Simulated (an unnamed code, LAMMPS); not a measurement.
## Glassy NaFeSi2O6 (120 atoms): geometry optimisation

How does glassy NaFeSi2O6 (120 atoms) relax, and what do bonds, charges and levels look like afterwards?

Method: Kohn-Sham DFT, PBE, PAW (set soft_2), plane waves, in the unnamed code.

Measured values to set the calculation against. Gaussian fit of the first maximum of the total correlation function from room-temperature neutron diffraction (“Nature and distribution of iron sites in a sodium silicate glass   investigated by neutron diffraction and EPSR simulation”, 2008, arxiv:0805.1850): nearest Si–O distance 1.63 Å; number of O about Si 3.9; nearest Fe–O distance 1.89 Å (by neutron diffraction, T(r) peak position); nearest O–O distance 2.66 Å (by neutron diffraction, T(r) peak position); number of O about Fe 4.3 (by neutron diffraction with Fe isotope substitution, Gaussian fit).

## 1. Set-up

The cell holds 120 atoms: 12 Fe, 12 Na, 72 O and 24 Si. Cell: a = 11.856 Å, b = 11.856 Å, c = 11.856 Å, α = 90.0°, β = 90.0°, γ = 90.0°. 120 atoms (12 Fe, 12 Na, 72 O, 24 Si) placed at random at 2.76 g/cm³, melted at 4500 K for 20 ps at fixed volume with the Morse and Coulomb pair potential with partial charges (Pedone, Malavasi, Menziani, Cormack and Segre, J. Phys. Chem. B 110, 11780 (2006)). Quenched from 4500 K to 300 K at 10 K/ps and fixed volume, held 5 ps.

What the set-up can't give: The quench rate of 10 K/ps is many orders above laboratory rates, so the cell is likely richer in defects and strain than a real sample. The network of bonds at the start is that of the classical potential that made the cell. Without a Hubbard term or exact exchange, open shells on Fe are likely too delocalised. Sampling is at Γ alone, for a cell whose shortest periodic width is 12 Å.

## 2. Single point at the start

The forces at the start show how far the geometry lies from a minimum of this functional.

Input file input.yaml:

```yaml
crystal:
  lattice:
    - [11.8563, 0.0, 0.0]
    - [0.0, 11.8563, 0.0]
    - [0.0, 0.0, 11.8563]
  atoms:
    - { symbol: Fe, position: [0.81075, 0.89576, 0.22301], spin: 5.0 }
    - { symbol: Fe, position: [0.61368, 0.79075, 0.36216], spin: -5.0 }
    - { symbol: Fe, position: [0.97542, 0.8796, 0.02082], spin: 5.0 }
    - { symbol: Fe, position: [0.78473, 0.59928, 0.34863], spin: -5.0 }
    [... 110 atom lines left out ...]
    - { symbol: Si, position: [0.07207, 0.8298, 0.56027] }
    - { symbol: Si, position: [0.20198, 0.01728, 0.1078] }
    - { symbol: Si, position: [0.03905, 0.72783, 0.31325] }
    - { symbol: Si, position: [0.06617, 0.21977, 0.7467] }
    - { symbol: Si, position: [0.02177, 0.63891, 0.93695] }
    - { symbol: Si, position: [0.10522, 0.20682, 0.37752] }
magnetization:
  spin_polarized: true
kpoints:
  mp_grid: { grid: [1, 1, 1] }
hamiltonian:
  xc: pbe
scf:
  occupations: { method: fermi_dirac, width: 0.05 }
  lower_state_search: "off"
output:
  forces: true
```

Run with:

```console
dft run input.yaml --threads 4 --pin off --max-ram 8192MiB --backend cpu --events-out ev --progress --plain --runs-dir out
```

It took 57 s on 4 threads of Intel Xeon 6975P-C (Granite Rapids), shared host; peak memory 4.5 GiB; 3.7 min of CPU time.

The run gave:

```
free energy            : -127791.9421 eV
free energy per atom   : -1064.9328 eV/atom
SCF cycles             : 31
r.m.s. force component : 1.205 eV/Å
longest force          : 5.276 eV/Å
Fermi energy           : 4.754 eV
total moment           : -9.524 μB
absolute moment        : 54.67 μB
```

The r.m.s. force component of 1.2 eV/Å sets the starting point.

Neighbours are counted within 2.12 Å (O-Si), 2.58 Å (O-Fe), 2.88 Å (O-Na).

Length of the force by element and coordination:

```
element  coordination  atoms  mean length of the force (eV/Å)  spread  least   most
     Fe           all     12                             1.40   0.642  0.602   2.82
     Fe             4      2                             1.35   0.622  0.729   1.97
     Fe             5      7                             1.25   0.506  0.602   2.05
     Fe             6      3                             1.81   0.759  0.992   2.82
     Na           all     12                            0.496   0.298  0.212   1.34
     Na             2      2                            0.631  0.0574  0.574  0.689
     Na             3      3                            0.512   0.154  0.338  0.713
     Na             4      4                            0.550   0.454  0.268   1.34
     Na             5      1                            0.212       0  0.212  0.212
     Na             6      2                            0.371  0.0308  0.340  0.401
      O           all     72                             1.85   0.965  0.237   5.28
      O             2     29                             1.87   0.809  0.777   4.84
      O             3     28                             1.83   0.923  0.563   3.81
      O             4     14                             1.92    1.28  0.237   5.28
      O             5      1                            0.704       0  0.704  0.704
     Si           all     24                             2.52    1.02  0.446   5.04
```

## 3. Relaxation

With the cell held, the atoms are moved downhill towards a nearby minimum.

input.yaml, as its differences from that of step 2:

```diff
@@ -18 +18,4 @@
   forces: true
+relax:
+  f_tol: 0.03
+  max_steps: 63
```

Run time: 11 min. Hardware: 4 threads; peak memory 4.6 GiB; 44 min of CPU time.

Relaxation path (22 of 25):

```
step  energy less that of the first step (eV)  largest force component (eV/Å)
   1                                   0.0000                          4.4374
   2                                  -4.9839                          2.5210
   3                                  -8.2744                          0.7603
   4                                  -9.0331                          0.4916
   6                                  -9.8824                          0.4810
   7                                 -10.1699                          0.4005
   8                                 -10.3470                          0.6332
   9                                 -10.5728                          0.2757
  10                                 -10.6465                          0.3609
  11                                 -10.7510                          0.2283
  12                                 -10.7922                          0.1914
  14                                 -10.8701                          0.2658
  15                                 -10.9058                          0.0640
  16                                 -10.9269                          0.1006
  17                                 -10.9478                          0.1123
  18                                 -10.9545                          0.0844
  19                                 -10.9637                          0.0673
  20                                 -10.9668                          0.0596
  22                                 -10.9727                          0.0428
  23                                 -10.9734                          0.0320
  24                                 -10.9729                          0.0233
  25                                 -10.9740                          0.0230
```

Relaxation steps 21, 24 were tried and not accepted.

The atoms that moved most (Å):

```
atom      dx      dy      dz  length
 O36   0.636  -0.554  -0.402   0.934
 Fe2   0.237   0.318   0.806   0.898
 O47  -0.683   0.522  -0.099   0.866
 O55   0.063  -0.135   0.823   0.836
Na16  -0.379   0.547  -0.476   0.818
 O74  -0.642   0.030  -0.491   0.808
 O32  -0.446   0.157  -0.592   0.757
Fe12  -0.025  -0.680   0.252   0.725
```

The relaxation changed the energy by -91.5 meV/atom, and atoms moved by 0.39 Å r.m.s., 0.93 Å at most.

## 4. Distances and neighbours after relaxation

Bonds before and after, by the cutoffs listed below:

```
pair  bonds before  bonds after  mean before (Å)  mean after (Å)  spread before (Å)  spread after (Å)
O-Si            96           96            1.621           1.643              0.048             0.023
O-Fe            61           55            2.028           1.973              0.148             0.139
O-Na            40           44            2.440           2.405              0.151             0.117
```

Density 2.76 g/cm³, 13.89 Å³ an atom.

Pair distribution functions g(r), in bins of 0.2 Å:

```
r (Å)  total   O-O   O-Si  O-Fe  O-Na  Si-Si  Si-Fe
 1.50   0.11  0.00   0.46  0.00  0.00   0.00   0.00
 1.70   3.19  0.00  13.18  0.24  0.00   0.00   0.00
 1.90   0.98  0.00   0.00  8.21  0.00   0.00   0.00
 2.10   0.24  0.00   0.00  1.64  0.33   0.00   0.00
 2.30   0.43  0.00   0.00  0.74  2.85   0.00   0.00
 2.50   0.48  0.51   0.00  0.13  2.38   0.00   0.00
 2.70   1.96  5.05   0.05  0.32  0.63   0.00   0.00
 2.90   0.71  1.24   0.00  0.27  0.84   1.05   0.55
 3.10   1.00  1.03   0.12  0.39  0.72   5.02   3.10
 3.30   0.96  0.71   0.59  0.35  0.85   0.88   3.38
 3.50   1.06  0.90   1.02  1.19  0.57   0.00   1.70
 3.70   1.09  0.63   1.67  1.34  1.41   0.00   0.17
 3.90   0.93  0.60   1.56  0.96  1.02   0.00   1.05
 4.10   1.18  0.81   1.54  2.05  0.92   1.22   0.41
 4.30   1.06  0.64   1.87  1.29  1.04   0.86   0.63
 4.50   0.88  0.85   0.76  1.44  0.80   1.03   0.90
 4.70   0.97  0.93   0.76  1.15  1.44   1.25   1.03
 4.90   1.00  1.33   0.77  0.83  1.02   0.96   0.67
 5.10   1.12  1.65   0.68  0.79  1.06   1.15   0.70
 5.30   1.02  1.29   0.68  0.87  0.99   1.48   1.23
 5.50   0.98  1.04   0.84  0.68  1.02   1.29   1.21
 5.70   0.92  0.88   1.03  0.88  0.73   1.42   1.28
```

Bonds by pair of elements; cutoffs follow the first minimum of g(r), held within bounds set by covalent radii, and pairs that aren't listed don't count as bonded:

```
pair A-B  cutoff (Å)  bonds  mean length (Å)  spread (Å)  shortest (Å)  B about A  A about B
    O-Si        2.08     96             1.64       0.023          1.58       1.33          4
    O-Fe        2.52     55             1.97       0.139          1.80      0.764       4.58
    O-Na        2.71     44             2.40       0.117          2.13      0.611       3.67
```

How many atoms have how many bonded neighbours:

```
element  mean   2   3   4  5  6
     Fe  4.58   0   0   6  5  1
     Na  3.67   0   7   3  1  1
      O  2.71  29  35   8  0  0
     Si     4   0   0  24  0  0
```

Bond angles (no mean is given where the spread exceeds 20°):

```
  angle  count  mean (°)  spread (°)
 O-Si-O    144       109         3.9
 O-Fe-O    101         -           -
 O-Na-O     64         -           -
Na-O-Si     52       111        13.6
Fe-O-Si     41       130        15.3
```

Oxygen atoms by the number of network formers (Si, P, Ge, B, Al, As, Ga) bound to them:

```
network formers bound to O  O atoms  per cent
                         0        5       6.9
                         1       38      52.8
                         2       29      40.3
```

Network units: each former by its oxygen neighbours and how many of them bridge to another former:

```
former  O neighbours  bridging O  atoms
    Si             4           0      1
    Si             4           1      3
    Si             4           2      9
    Si             4           3      7
    Si             4           4      4
```

Bond length by coordination (bonds to H left out):

```
element  coordination  atoms  mean bond length (Å)
     Fe             4      6                  1.91
     Fe             5      5                  2.00
     Fe             6      1                  2.13
     Na             3      7                   2.4
     Na             4      3                  2.38
     Na             5      1                  2.45
     Na             6      1                  2.43
      O             2     29                  1.68
      O             3     35                  1.97
      O             4      8                  2.14
```

Rings of the network by King's shortest-path rule, up to 12 atoms, one path for each pair of neighbours; H, halogens, alkali and alkaline-earth atoms are left out, and the last column divides by all other atoms, bonded or not:

```
ring size (atoms)  rings  per network atom
                4      3             0.028
                6     12             0.111
                8     21             0.194
               10     25             0.231
               12     25             0.231
```

First main peaks of g(r), for some of the pairs, lie near 2.7 Å (O-O), 1.6 Å (O-Si), 1.9 Å (O-Fe), 2.4 Å (O-Na), 3.1 Å (Si-Si) and 3.3 Å (Si-Fe). By these cutoffs 50 % of Fe atoms have 4, 58 % of Na atoms have 3, 49 % of O atoms have 3 and all Si atoms have 4 bonded neighbours. The O-Si-O angle averages 109° with a spread of 4°. Counting bonds to Si alone, not to Fe, 40 % of the oxygens join two of these atoms and 53 % one; 7 % join none. The commonest Si unit has 4 oxygens, 2 of them shared with other formers (9 of 24 atoms). Rings of 10 and 12 atoms are the most common (29 % each of those counted); sizes run from 4 to 12, where the search stops.

## 5. Single point at the relaxed geometry

One more single point at the end of the walk gives the fuller output and checks the residual forces.

Input file input.yaml:

```yaml
crystal:
  lattice:
    - [11.8563, 0.0, 0.0]
    - [0.0, 11.8563, 0.0]
    - [0.0, 0.0, 11.8563]
  atoms:
    - { symbol: Fe, position: [0.77823, 0.88953, 0.23568], spin: 5.0 }
    - { symbol: Fe, position: [0.63367, 0.8176, 0.4301], spin: -5.0 }
    - { symbol: Fe, position: [0.95273, 0.87358, 0.0334], spin: 5.0 }
    - { symbol: Fe, position: [0.77214, 0.61257, 0.38019], spin: -5.0 }
    [... 110 atom lines left out ...]
    - { symbol: Si, position: [0.09142, 0.83241, 0.54733] }
    - { symbol: Si, position: [0.18681, 0.00371, 0.1059] }
    - { symbol: Si, position: [0.03833, 0.74322, 0.29121] }
    - { symbol: Si, position: [0.06443, 0.24372, 0.75183] }
    - { symbol: Si, position: [0.02865, 0.62806, 0.94141] }
    - { symbol: Si, position: [0.11334, 0.19836, 0.38342] }
magnetization:
  spin_polarized: true
kpoints:
  mp_grid: { grid: [1, 1, 1] }
hamiltonian:
  xc: pbe
scf:
  occupations: { method: fermi_dirac, width: 0.05 }
  lower_state_search: "off"
output:
  forces: true
  stress: true
  populations: true
  dos:
    method: { smearing: { sigma: 0.1 } }
    de: 0.1
    projected: { site_lists: { Fe: [Fe], Na: [Na], O: [O], Si: [Si] } }
  eigenvalues: true
  write_density: true
  write_potential: true
  volumetric_format: npy
  elf: true
```

Elapsed: 62 s, on 4 threads; peak memory 4.6 GiB.

Numbers from this run:

```
free energy                                      : -127802.9160 eV
free energy per atom                             : -1065.0243 eV/atom
SCF cycles                                       : 29
pressure                                         : -0.8286 GPa
r.m.s. force component                           : 0.00488 eV/Å
longest force                                    : 0.02905 eV/Å
Fermi energy                                     : 4.564 eV
spacing of highest filled and lowest empty level : 0.2251 eV
levels partly filled by over 2 per cent          : 2
total moment                                     : -9.81 μB
absolute moment                                  : 54.32 μB
spilling of the projection                       : 0.008937
```

Löwdin charges by element and coordination (they lack the spilled electrons, 0.062 e an atom on average):

```
element  coordination  atoms  mean charge (e)  spread   least    most
     Fe           all     12             1.46  0.0591    1.38    1.55
     Fe             4      6             1.46  0.0605    1.38    1.53
     Fe             5      5             1.46  0.0609    1.40    1.55
     Fe             6      1             1.50       0    1.50    1.50
     Na           all     12            0.803  0.0155   0.778   0.829
     Na             3      7            0.809  0.0125   0.788   0.829
     Na             4      3            0.801  0.0163   0.778   0.813
     Na             5      1            0.785       0   0.785   0.785
     Na             6      1            0.783       0   0.783   0.783
      O           all     72           -0.837  0.0538  -0.991  -0.702
      O             2     29           -0.804  0.0273  -0.867  -0.772
      O             3     35           -0.844  0.0494  -0.971  -0.702
      O             4      8           -0.922  0.0382  -0.991  -0.867
     Si           all     24             1.69  0.0449    1.62    1.77
```

(Part 1 of 2 ends here.)

[Logs are printed without paths, hosts, clocks, repeated set-up lines and the standing remarks that a program may print on its own settings, such as how far it seeks lower states.]

[Hosts, paths, dates, database ids (printed as entryN), source tags and the programs' standing remarks are cut or masked in the printed files.]
